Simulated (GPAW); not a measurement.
# AgO: what the settings do to the optical spectrum

Aim: to see which settings the spectrum of AgO depends on, and what each costs.

Calculated with GPAW 26.7.0; DFT, PBE, plane-wave PAW (GPAW data sets), scalar-relativistic, RPA, optical limit.

Most raw output is cut from this account.

### 1. The starting structure

Symmetry: F-43m, No. 216, cubic system. The conventional cell has a = 4.816 Å, b = 4.816 Å, c = 4.816 Å, α = 90.00°, β = 90.00°, γ = 90.00°. Nearest to Ag lie 4 O at 2.09 Å. Nearest to O lie 4 Ag at 2.09 Å. Farther neighbours and most contacts between anions are not listed.

As a file:

```
Ag O
1.0
     0.00000    2.40800    2.40800
     2.40800    0.00000    2.40800
     2.40800    2.40800    0.00000
Ag O
1 1
Direct
  0.00000 0.00000 0.00000
  0.75000 0.75000 0.75000
```

### 2. Bands for the response

At the fixed density, many empty bands are solved on the mesh of the response, since the spectrum sums over them.

This step: DFT, PBE, plane-wave PAW (GPAW data sets), scalar-relativistic, bands at fixed density (GPAW 26.7.0).

Input file nscf.py:

```python
from ase.dft.bandgap import bandgap
from gpaw import GPAW, FermiDirac

calc = GPAW('gs.gpw').fixed_density(kpts={'size': (16, 16, 16), 'gamma': True}, nbands=28, convergence={'bands': 22},
                                    occupations=FermiDirac(0.05), txt='nscf.txt')
print('gap (eV)', bandgap(calc, output=None)[0])
print('direct gap (eV)', bandgap(calc, direct=True, output=None)[0])
calc.write('full.gpw', mode='all')
```

Launch:

```sh
$ OMP_NUM_THREADS=1 python nscf.py
```

Run time: 22 s. Hardware: 1 thread of Arm Neoverse V2, shared host; peak memory 0.18 GiB.

### 3. Dielectric function, RPA

Local fields let the induced charge screen the field inside the cell, which as a rule lowers ε, most along directions where the density is uneven.

This step: DFT, PBE, plane-wave PAW (GPAW data sets), scalar-relativistic, RPA, optical limit (GPAW 26.7.0).

Input file df.py:

```python
from gpaw.response.df import DielectricFunction

df = DielectricFunction('full.gpw', frequencies={'type': 'nonlinear', 'domega0': 0.03, 'omega2': 8},
                        ecut=50,
                        eta=0.15,
                        nbands=22,
                        rate=0.2,
                        txt='df.txt')
for direction in ['x']:
    df.get_dielectric_function(xc='RPA', direction=direction, filename=f'df_{direction}.csv')
```

Launch:

```sh
$ OMP_NUM_THREADS=1 python df.py
```

It took 5.9 s on 1 thread; peak memory 0.22 GiB.

The Im ε, E ∥ x has structure finer than the step of the table below, so its rows give means over 0.5 eV, whole bins alone (the curve runs from 0.619 to 22.3 eV). Peaks (eV: height): 3.34: 2.67, 6.07: 2.39, 7.85: 2.75, 11.79: 2.78, 14.31: 2.22.

Sum at mesh points, not converged in k. The Im ε, E ∥ x by photon energy; means over each step:

photon energy (eV), Im ε, E ∥ x and a bar:
```
      1.0       19.0 ##############################
      1.5        5.5 ########
      2.0        2.6 ###
      2.5        1.6 ##
      3.0        2.1 ###
      3.5        2.6 ###
      4.0        2.0 ##
      4.5        1.3 #
      5.0        1.4 ##
      5.5        1.8 ##
      6.0        2.3 ###
      6.5        2.0 ##
      7.0        1.8 ##
      7.5        2.3 ###
      8.0        2.6 ###
      8.5        2.2 ###
      9.0        1.9 ##
      9.5        1.8 ##
     10.0        1.8 ##
     10.5        1.9 ##
     11.0        2.4 ###
     11.5        2.6 ###
     12.0        2.6 ###
     12.5        2.0 ##
     13.0        1.6 ##
     13.5        1.4 ##
     14.0        2.0 ##
     14.5        2.0 ##
     15.0        1.4 ##
     15.5        1.3 #
     16.0        1.2 #
     16.5        1.2 #
     17.0        1.3 #
     17.5        1.1 #
     18.0        0.9 #
     18.5        0.7 
     19.0        0.6 
     19.5        0.6 
     20.0        0.6 
     20.5        0.7 
     21.0        0.5 
     21.5        0.5 
     22.0        0.5
```

### 4. Broadening, 0.02 eV

Only the lines' width or shape changes, not the transitions.

df.py: that of step 3 with these lines changed.

```diff
@@ -4,3 +4,3 @@
                         ecut=50,
-                        eta=0.15,
+                        eta=0.02,
                         nbands=22,
```

Launch:

```sh
$ OMP_NUM_THREADS=1 python df.py
```

Run time: 5.9 s. Hardware: 1 thread; peak memory 0.22 GiB.

Read-outs, printed or worked out from the files:

```
centre of weight of the strongest loss peak in the window : 19.23 eV
```

The Im ε has structure finer than the step of the table below, so its rows give means over 0.5 eV, whole bins alone (the curve runs from 0.619 to 22.3 eV). Peaks (eV: height): base run 3.34: 2.67, 6.07: 2.39, 7.85: 2.75, 11.79: 2.78, 14.31: 2.22.

The runs together. Im ε against photon energy; means over each step:

| photon energy (eV) | base run | broadening, 0.02 eV |
| --- | --- | --- |
| 1.0 | 19.0 | 17.4 |
| 1.5 | 5.45 | 4.55 |
| 2.0 | 2.62 | 2.20 |
| 2.5 | 1.61 | 1.26 |
| 3.0 | 2.07 | 2.01 |
| 3.5 | 2.57 | 2.81 |
| 4.0 | 1.99 | 2.07 |
| 4.5 | 1.27 | 1.09 |
| 5.0 | 1.45 | 1.39 |
| 5.5 | 1.80 | 1.82 |
| 6.0 | 2.27 | 2.45 |
| 6.5 | 2.00 | 2.00 |
| 7.0 | 1.84 | 1.70 |
| 7.5 | 2.33 | 2.40 |
| 8.0 | 2.59 | 2.85 |
| 8.5 | 2.20 | 2.25 |
| 9.0 | 1.92 | 1.77 |
| 9.5 | 1.83 | 1.91 |
| 10.0 | 1.75 | 1.74 |
| 10.5 | 1.91 | 1.79 |
| 11.0 | 2.44 | 2.57 |
| 11.5 | 2.59 | 2.68 |
| 12.0 | 2.61 | 2.84 |
| 12.5 | 1.98 | 1.99 |
| 13.0 | 1.55 | 1.47 |
| 13.5 | 1.43 | 1.26 |
| 14.0 | 2.00 | 2.15 |
| 14.5 | 1.99 | 2.14 |
| 15.0 | 1.45 | 1.40 |
| 15.5 | 1.26 | 1.23 |
| 16.0 | 1.20 | 1.18 |
| 16.5 | 1.24 | 1.23 |
| 17.0 | 1.28 | 1.36 |
| 17.5 | 1.11 | 1.13 |
| 18.0 | 0.888 | 0.872 |
| 18.5 | 0.711 | 0.681 |
| 19.0 | 0.611 | 0.563 |
| 19.5 | 0.632 | 0.628 |
| 20.0 | 0.637 | 0.619 |
| 20.5 | 0.660 | 0.697 |
| 21.0 | 0.550 | 0.521 |
| 21.5 | 0.483 | 0.458 |
| 22.0 | 0.460 | 0.430 |

### 5. Fewer bands

Transitions reach only as high as the empty bands summed, and the bands left out also lower the static response.

df.py: that of step 4 with these lines changed.

```diff
@@ -4,4 +4,4 @@
                         ecut=50,
-                        eta=0.02,
-                        nbands=22,
+                        eta=0.15,
+                        nbands=15,
                         rate=0.2,
```

Launch:

```sh
$ OMP_NUM_THREADS=1 python df.py
```

Elapsed: 4.6 s, on 1 thread; peak memory 0.22 GiB.

This step gave:

| Item | Value |
| --- | --- |
| centre of weight of the strongest loss peak in the window | 3.645 eV |

The runs together. Im ε against photon energy; read off at these points:

| photon energy (eV) | base run | fewer bands |
| --- | --- | --- |
| 1.00 | 17.2 | 17.3 |
| 1.50 | 5.06 | 5.10 |
| 2.00 | 2.63 | 2.66 |
| 2.50 | 1.60 | 1.62 |
| 3.00 | 2.15 | 2.16 |
| 3.34 | 2.67 | 2.69 |
| 3.38 | 2.67 | 2.70 |
| 3.50 | 2.55 | 2.58 |
| 4.00 | 1.98 | 2.00 |
| 4.50 | 1.18 | 1.19 |
| 5.00 | 1.43 | 1.45 |
| 5.50 | 1.71 | 1.73 |
| 6.00 | 2.32 | 2.37 |
| 6.07 | 2.38 | 2.44 |
| 6.50 | 2.05 | 2.11 |
| 7.00 | 1.84 | 1.90 |
| 7.50 | 2.27 | 2.34 |
| 7.85 | 2.75 | - |
| 8.00 | 2.66 | - |
| 8.50 | 2.14 | - |
| 8.64 | 2.30 | - |
| 9.00 | 1.82 | - |
| 9.50 | 1.88 | - |
| 10.00 | 1.83 | - |
| 10.50 | 1.83 | - |
| 11.00 | 2.45 | - |
| 11.50 | 2.52 | - |
| 11.79 | 2.78 | - |
| 12.00 | 2.63 | - |
| 12.50 | 1.93 | - |
| 13.00 | 1.55 | - |
| 13.50 | 1.38 | - |
| 14.00 | 2.06 | - |
| 14.50 | 2.05 | - |
| 15.00 | 1.44 | - |
| 15.50 | 1.27 | - |
| 16.00 | 1.20 | - |
| 16.50 | 1.21 | - |
| 17.00 | 1.29 | - |
| 17.50 | 1.10 | - |
| 18.00 | 0.881 | - |
| 18.50 | 0.717 | - |
| 19.00 | 0.611 | - |
| 19.50 | 0.645 | - |
| 20.00 | 0.630 | - |
| 20.50 | 0.682 | - |
| 21.00 | 0.535 | - |
| 21.50 | 0.485 | - |
| 22.00 | 0.459 | - |

### 6. Local-field cutoff, 100 eV

Local fields come from the short-wavelength part of the response; the cutoff sets how many plane waves describe it.

df.py: that of step 5 with these lines changed.

```diff
@@ -3,5 +3,5 @@
 df = DielectricFunction('full.gpw', frequencies={'type': 'nonlinear', 'domega0': 0.03, 'omega2': 8},
-                        ecut=50,
+                        ecut=100,
                         eta=0.15,
-                        nbands=15,
+                        nbands=22,
                         rate=0.2,
```

Launch:

```sh
$ OMP_NUM_THREADS=1 python df.py
```

It took 6.9 s on 1 thread; peak memory 0.3 GiB.

The Im ε has structure finer than the step of the table below, so its rows give means over 0.5 eV, whole bins alone (the curve runs from 0.619 to 22.3 eV). Peaks (eV: height): base run 3.34: 2.67, 6.07: 2.39, 7.85: 2.75, 11.79: 2.78, 14.31: 2.22; local-field cutoff, 100 eV 3.38: 2.57, 6.07: 2.32, 7.85: 2.73, 9.35: 2.08, 11.79: 2.81, 14.31: 2.22.

The runs together. Table of Im ε by photon energy; means over each step:

| photon energy (eV) | base run | local-field cutoff, 100 eV |
| --- | --- | --- |
| 1.0 | 19.0 | 19.0 |
| 1.5 | 5.45 | 5.47 |
| 2.0 | 2.62 | 2.63 |
| 2.5 | 1.61 | 1.61 |
| 3.0 | 2.07 | 2.02 |
| 3.5 | 2.57 | 2.49 |
| 4.0 | 1.99 | 2.02 |
| 4.5 | 1.27 | 1.27 |
| 5.0 | 1.45 | 1.42 |
| 5.5 | 1.80 | 1.73 |
| 6.0 | 2.27 | 2.20 |
| 6.5 | 2.00 | 2.00 |
| 7.0 | 1.84 | 1.84 |
| 7.5 | 2.33 | 2.30 |
| 8.0 | 2.59 | 2.58 |
| 8.5 | 2.20 | 2.19 |
| 9.0 | 1.92 | 1.92 |
| 9.5 | 1.83 | 1.86 |
| 10.0 | 1.75 | 1.78 |
| 10.5 | 1.91 | 1.94 |
| 11.0 | 2.44 | 2.48 |
| 11.5 | 2.59 | 2.63 |
| 12.0 | 2.61 | 2.63 |
| 12.5 | 1.98 | 1.99 |
| 13.0 | 1.55 | 1.55 |
| 13.5 | 1.43 | 1.42 |
| 14.0 | 2.00 | 1.98 |
| 14.5 | 1.99 | 2.01 |
| 15.0 | 1.45 | 1.47 |
| 15.5 | 1.26 | 1.27 |
| 16.0 | 1.20 | 1.20 |
| 16.5 | 1.24 | 1.23 |
| 17.0 | 1.28 | 1.29 |
| 17.5 | 1.11 | 1.13 |
| 18.0 | 0.888 | 0.913 |
| 18.5 | 0.711 | 0.712 |
| 19.0 | 0.611 | 0.578 |
| 19.5 | 0.632 | 0.599 |
| 20.0 | 0.637 | 0.629 |
| 20.5 | 0.660 | 0.658 |
| 21.0 | 0.550 | 0.551 |
| 21.5 | 0.483 | 0.484 |
| 22.0 | 0.460 | 0.459 |

### 7. Outcome

The carriers' damping of 0.2 eV is typed, not computed; it shapes the response at the lowest energies. The run has no spin polarisation; magnetic order or correlation, untested here, could change the spectrum. The curves end at 22 eV, about where the summed bands run out. In this version of GPAW the matrix elements of the optical limit are incomplete, which can lower ε − 1 by up to a tenth where first-row anions or d states rule, and shift it by more in d metals. GPAW's carrier term has the form −ωp²/(ω + i·rate)², which damps like twice the rate and fails at low energy, so the curves leave the lowest energies out. In the base run the sum runs over mesh points 0.14 Å⁻¹ apart with no interpolation, so peaks are partly noise of the mesh, and the Drude plasma energy, a sum over the Fermi surface, isn't converged.

[Machine, clock and banner lines and Python warnings are left out of the logs.]

[Logs are printed without paths, hosts, clocks, repeated set-up lines and the standing remarks that a program may print on its own settings, such as how far it seeks lower states.]

[Hosts, paths, dates, database ids (printed as entryN), source tags and the programs' standing remarks are cut or masked in the printed files.]
